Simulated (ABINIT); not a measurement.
# Mg2Ge (Fm-3m): G0W0 with ABINIT, start to end

Aim: the G0W0 gap of Mg2Ge (Fm-3m) on PBE, step by step.

Calculated with ABINIT 10.8.3; PBE and many-body steps on it, plane waves.

Report form: the programs' logs are mostly left out.

The database entry behind the starting cell differs from later determinations by our own check (0.1 to 0.3 % short, probably kX units), so it need not match the best structure at ambient conditions.

### Step 1. The structure

It takes space group Fm-3m (No. 225, cubic). Conventional cell: a = 6.378 Å, b = 6.378 Å, c = 6.378 Å, α = 90.00°, β = 90.00°, γ = 90.00°. Mg has 4 Ge at 2.76 Å nearest. Nearest to Ge lie 8 Mg at 2.76 Å. Farther neighbours are not listed.

As a file:

```cif
data_structure
_symmetry_space_group_name_H-M 'Fm-3m'
_symmetry_Int_Tables_number 225
_cell_length_a 6.3780
_cell_length_b 6.3780
_cell_length_c 6.3780
_cell_angle_alpha 90.000
_cell_angle_beta 90.000
_cell_angle_gamma 90.000
_cell_volume 259.45
loop_
_atom_site_label
_atom_site_type_symbol
_atom_site_symmetry_multiplicity
_atom_site_Wyckoff_symbol
_atom_site_fract_x
_atom_site_fract_y
_atom_site_fract_z
_atom_site_occupancy
Mg1 Mg 8 c 0.25000 0.75000 0.75000 1
Ge1 Ge 4 a 0.00000 0.00000 0.00000 1
```

The cell and positions come from the Crystallography Open Database and are kept as given unless a step says otherwise.

### Step 2. Ground state

This step: ABINIT 10.8.3; DFT, PBE, plane waves, norm-conserving pseudopotentials.

The ground-state density comes first.

The input, run.abi:

```
acell 3*1.0 Angstrom
rprim 
  -0.000000000000 3.189000000000 3.189000000000
  3.189000000000 -0.000000000000 3.189000000000
  3.189000000000 3.189000000000 -0.000000000000
ntypat 2
znucl 12 32
natom 3
typat 1 1 2
xred 
  0.250000000000 0.250000000000 0.250000000000
  0.750000000000 0.750000000000 0.750000000000
  0.000000000000 0.000000000000 0.000000000000
pp_dirpath "pseudos"
pseudos "Mg.upf, Ge.upf"
ecut 56
ngkpt 6 6 6
nshiftk 1
shiftk 0 0 0
kptopt 1
chksymbreak 0
nband 26
occopt 1
tolvrs 1e-10
nstep 60
prtwf 0
optforces 0
optstress 0
indata_prefix "in"
outdata_prefix "out"
tmpdata_prefix "tmp"
```

Run with:

```console
$ OMP_NUM_THREADS=1 mpirun -n 4 abinit run.abi > log
```

It took 21 s on 4 MPI ranks of AMD EPYC 9R45, shared host; peak memory 0.6 GiB; 81 s of CPU time.

Numbers from this step:

```
total energy               : -10842.8343 eV
gap                        : 0.1350 eV
k of the valence top       : 0, 0, 0
k of the conduction bottom : 0.5, 0.5, 0
least direct gap           : 1.045 eV
```

The gap is indirect, with the least direct gap 0.91 eV higher.

### Step 3. Bands along the symmetry lines

Levels along a band path, at the cheap level, show where the edges lie and whether the meshes to come will hold them.

The input, run.abi:

```
acell 3*1.0 Angstrom
rprim 
  -0.000000000000 3.189000000000 3.189000000000
  3.189000000000 -0.000000000000 3.189000000000
  3.189000000000 3.189000000000 -0.000000000000
ntypat 2
znucl 12 32
natom 3
typat 1 1 2
xred 
  0.250000000000 0.250000000000 0.250000000000
  0.750000000000 0.750000000000 0.750000000000
  0.000000000000 0.000000000000 0.000000000000
pp_dirpath "pseudos"
pseudos "Mg.upf, Ge.upf"
ecut 56
iscf -2
irdden 1
kptopt 0
nkpt 50
kpt 
  0.00000000 0.00000000 0.00000000
  0.06250000 0.00000000 0.06250000
  0.12500000 0.00000000 0.12500000
  0.18750000 0.00000000 0.18750000
  0.25000000 0.00000000 0.25000000
  0.31250000 0.00000000 0.31250000
  0.37500000 0.00000000 0.37500000
  0.43750000 0.00000000 0.43750000
  0.50000000 0.00000000 0.50000000
  0.51562500 0.03125000 0.51562500
  0.53125000 0.06250000 0.53125000
  0.54687500 0.09375000 0.54687500
  0.56250000 0.12500000 0.56250000
  0.57812500 0.15625000 0.57812500
  0.59375000 0.18750000 0.59375000
  0.60937500 0.21875000 0.60937500
  0.62500000 0.25000000 0.62500000
  0.37500000 0.37500000 0.75000000
  0.32812500 0.32812500 0.65625000
  0.28125000 0.28125000 0.56250000
  0.23437500 0.23437500 0.46875000
  0.18750000 0.18750000 0.37500000
  0.14062500 0.14062500 0.28125000
  0.09375000 0.09375000 0.18750000
  0.04687500 0.04687500 0.09375000
  0.00000000 0.00000000 0.00000000
  0.06250000 0.06250000 0.06250000
  0.12500000 0.12500000 0.12500000
  0.18750000 0.18750000 0.18750000
  0.25000000 0.25000000 0.25000000
  0.31250000 0.31250000 0.31250000
  0.37500000 0.37500000 0.37500000
  0.43750000 0.43750000 0.43750000
  0.50000000 0.50000000 0.50000000
  0.50000000 0.46875000 0.53125000
  0.50000000 0.43750000 0.56250000
  0.50000000 0.40625000 0.59375000
  0.50000000 0.37500000 0.62500000
  0.50000000 0.34375000 0.65625000
  0.50000000 0.31250000 0.68750000
  0.50000000 0.28125000 0.71875000
  0.50000000 0.25000000 0.75000000
  0.50000000 0.21875000 0.71875000
  0.50000000 0.18750000 0.68750000
  0.50000000 0.15625000 0.65625000
  0.50000000 0.12500000 0.62500000
  0.50000000 0.09375000 0.59375000
  0.50000000 0.06250000 0.56250000
  0.50000000 0.03125000 0.53125000
  0.50000000 0.00000000 0.50000000
istwfk *1
nband 28
nbdbuf 2
tolwfr 1e-08
nstep 40
prtwf 0
prtvol 0
indata_prefix "in"
outdata_prefix "out"
tmpdata_prefix "tmp"
```

Wall time 27 s (4 MPI ranks); peak memory 0.55 GiB.

Numbers from this step:

```yaml
gap: 0.1350 eV
k_of_the_valence_top: 0, 0, 0
k_of_the_conduction_bottom: 0.5, 0, 0.5
least_direct_gap: 1.045 eV
```

The gap is 0.135 eV, as in the run before at this level.

Electronic bands along the path, in eV, zero at the top of the highest filled band:

```
    point  band 18  band 19  band 20  band 21  band 22  band 23  band 24  band 25
        Γ    -9.77     0.00     0.00     0.00     1.05     2.81     2.81     2.81
  halfway    -9.10    -2.73    -1.30    -1.30     1.37     1.74     5.12     5.12
        X    -8.06    -4.55    -2.02    -2.02     0.14     0.54     7.92     7.92
  halfway    -8.05    -4.44    -2.67    -1.94     0.38     1.35     7.19     7.23
        U    -8.08    -4.11    -3.52    -1.69     0.70     3.13     6.06     6.10
jump to K    -8.08    -4.11    -3.52    -1.69     0.70     3.13     6.06     6.10
  halfway    -9.04    -3.17    -2.01    -0.40     2.28     3.61     3.67     3.70
        Γ    -9.77     0.00     0.00     0.00     1.05     2.81     2.81     2.81
  halfway    -9.27    -3.01    -0.45    -0.45     1.40     3.25     3.25     4.78
        L    -8.52    -4.87    -0.74    -0.74     1.01     2.75     2.75     4.84
  halfway    -8.30    -4.48    -2.61    -1.52     2.26     2.37     4.73     5.33
        W    -8.03    -3.69    -3.69    -2.72     2.78     3.73     3.78     3.78
  halfway    -8.04    -4.33    -2.73    -2.43     1.13     1.64     5.87     6.34
        X    -8.06    -4.55    -2.02    -2.02     0.14     0.54     7.92     7.92
```

### Step 4. Empty states on the mesh, 4×4×4 mesh, 120 bands

The sums over transitions need many empty states on a uniform mesh; this step solves for them.

The input, run.abi:

```
acell 3*1.0 Angstrom
rprim 
  -0.000000000000 3.189000000000 3.189000000000
  3.189000000000 -0.000000000000 3.189000000000
  3.189000000000 3.189000000000 -0.000000000000
ntypat 2
znucl 12 32
natom 3
typat 1 1 2
xred 
  0.250000000000 0.250000000000 0.250000000000
  0.750000000000 0.750000000000 0.750000000000
  0.000000000000 0.000000000000 0.000000000000
pp_dirpath "pseudos"
pseudos "Mg.upf, Ge.upf"
ecut 56
ngkpt 4 4 4
nshiftk 1
shiftk 0 0 0
kptopt 1
chksymbreak 0
iscf -2
irdden 1
istwfk *1
nband 120
nbdbuf 10
tolwfr 1e-09
nstep 60
prtvol 0
indata_prefix "in"
outdata_prefix "out"
tmpdata_prefix "tmp"
```

Elapsed: 34 s, on 4 MPI ranks; peak memory 0.53 GiB; 2.3 min of CPU time.

This step gave:

```yaml
gap: 0.1350 eV
k_of_the_valence_top: 0, 0, 0
k_of_the_conduction_bottom: 0.5, 0.5, 0
least_direct_gap: 1.045 eV
k_points_computed: 8
lowest_point_of_the_top_converged_band_above_the_valence_top: 61.8602 eV
```

On this mesh the gap is 0.135 eV.

### Step 5. Screening, 4×4×4 mesh, 110 bands, screening to 119.7 eV

The RPA dielectric matrix is built and inverted for each q.

This step: RPA screening on PBE, plane waves, norm-conserving pseudopotentials.

Edit run.abi of step 4 so:

```diff
@@ -21,10 +21,11 @@
 chksymbreak 0
-iscf -2
-irdden 1
 istwfk *1
-nband 120
-nbdbuf 10
-tolwfr 1e-09
-nstep 60
-prtvol 0
+occopt 1
+irdwfk 1
+optdriver 3
+nband 110
+ecuteps 4.4
+inclvkb 2
+awtr 1
+symchi 1
 indata_prefix "in"
```

Elapsed: 47 s, on 4 MPI ranks; peak memory 2.1 GiB; 3.1 min of CPU time.

Numbers from this step:

| Property | Result |
| --- | --- |
| ε∞ with local fields, on this mesh, along the program's q direction | 37.33 |
| the same without local fields | 41.96 |
| plasma frequency | 29.88 eV |
| plane waves in the screening matrix | 181 |

Local fields lower ε∞ by 11 %.

### Step 6. Self-energy, 4×4×4 mesh, 110 bands, screening to 119.7 eV

The self-energy is evaluated for the states that the input lists, and the levels follow from it, in one-shot runs by the linearised quasiparticle equation.

This step: G0W0 on PBE, plane waves, norm-conserving pseudopotentials.

Edit run.abi of step 5 so:

```diff
@@ -24,8 +24,17 @@
 irdwfk 1
-optdriver 3
+optdriver 4
 nband 110
+gwcalctyp 0
+ecutsigx 56
+symsigma 1
+nkptgw 2
+kptgw 
+  0.0000000000 0.0000000000 0.0000000000
+  0.5000000000 0.5000000000 0.0000000000
+bdgw 
+  19 25
+  20 23
 ecuteps 4.4
-inclvkb 2
-awtr 1
-symchi 1
+irdscr 1
+ppmodel 1
 indata_prefix "in"
```

It took 7.4 s on 4 MPI ranks; peak memory 1.8 GiB; 29 s of CPU time.

Numbers from this step:

* G0W0 gap on the points computed: 0.4040 eV
* starting gap on the mesh: 0.1350 eV
* k of the valence top: 0, 0, 0
* k of the conduction bottom: 0.5, 0.5, 0
* Z at the valence top: 0.776
* Z at the conduction bottom: 0.789
* least direct G0W0 gap on the computed points: 1.600 eV

The gap on the mesh goes from 0.13 eV to 0.40 eV, a correction of +0.27 eV.

Limits: finite bands, cutoff and mesh; no spin-orbit coupling; coarse k mesh. v1 is the top filled band, c1 the lowest empty one. The levels before and after the correction (eV, zero at the valence-band top of each column):

```
           conduction bottom  valence top
Kohn-Sham               0.13         0.00
     G0W0               0.40         0.00
```

```
                       level  energy (eV)
Kohn-Sham            Γ v3-v1        0.000
Kohn-Sham               Γ c1        1.045
Kohn-Sham            Γ c2-c4        2.811
Kohn-Sham  (0.5 0.5 0) v2-v1       -2.022
Kohn-Sham     (0.5 0.5 0) c1        0.135
Kohn-Sham     (0.5 0.5 0) c2        0.543
     G0W0            Γ v3-v1        0.000
     G0W0               Γ c1        1.600
     G0W0            Γ c2-c4        3.302
     G0W0  (0.5 0.5 0) v2-v1       -2.134
     G0W0     (0.5 0.5 0) c1        0.404
     G0W0     (0.5 0.5 0) c2        0.930
```

### Step 7. Where the time went

Times are wall times on 4 MPI ranks of AMD EPYC 9R45, shared host, good to a factor of about two.

```
                          step   time  share  memory (GiB)
                  ground state   21 s   15 %           0.6
bands along the symmetry lines   27 s   20 %          0.55
      empty states on the mesh   34 s   25 %          0.53
                     screening   47 s   34 %           2.1
                   self-energy  7.4 s    5 %           1.8
```

### Step 8. Summary of results

| Item | Value |
| --- | --- |
| PBE gap | 0.13 eV, indirect |
| G0W0 gap on the mesh | 0.40 eV |
| GW settings | 4×4×4 mesh, 110 bands, screening to 119.7 eV, Godby-Needs plasmon pole |
| known limits | not at the basis limit; mesh may overstate the screening; no spin-orbit coupling; coarse k mesh |

In words: G0W0 moves the gap on the mesh from 0.13 eV to 0.40 eV (+0.27 eV), with Z of 0.78 and 0.79 at the edges. Local fields lower the RPA ε∞ on this mesh from 41.96 to 37.33. Only 2 of the mesh's irreducible points were corrected, so a valley elsewhere could overtake. Bands and cutoff are finite, so the gap is not at the basis limit. The miss can reach some tenths of an eV and take either sign; the mesh is an error of its own. In the G0W0 run levels were corrected at 2 k points alone, so a gap called «on the mesh» is the least over those, and an edge elsewhere would be missed. The 4×4×4 mesh is coarse for this cell, which bears on the long-range parts of exchange and screening. The RPA ε∞ on this mesh reaches over 25; with a narrow direct gap a coarse mesh can overstate it, and the correction is then too small. The many-body steps are scalar-relativistic: spin-orbit coupling is not in them.

[Paths, hosts, dates, memory and timing lines, banners, echoed tables and standing remarks are left out of the program output.]

[Logs are printed without paths, hosts, clocks, repeated set-up lines and the standing remarks that a program may print on its own settings, such as how far it seeks lower states.]

[Runs of the session that timed out or met a known fault of the program may be left out.]

[Hosts, paths, dates, database ids (printed as entryN), source tags and the programs' standing remarks are cut or masked in the printed files.]

[G0W0 gaps are taken among the corrected bands and points alone; a level outside them can change the order at an edge.]

[Where the unnamed code stands beside ABINIT at settings called matched, ABINIT's density can come from a denser mesh and the files from another edition; pairs whose starting gaps differed by over 0.03 eV were left out, so agreement reads better than it is.]
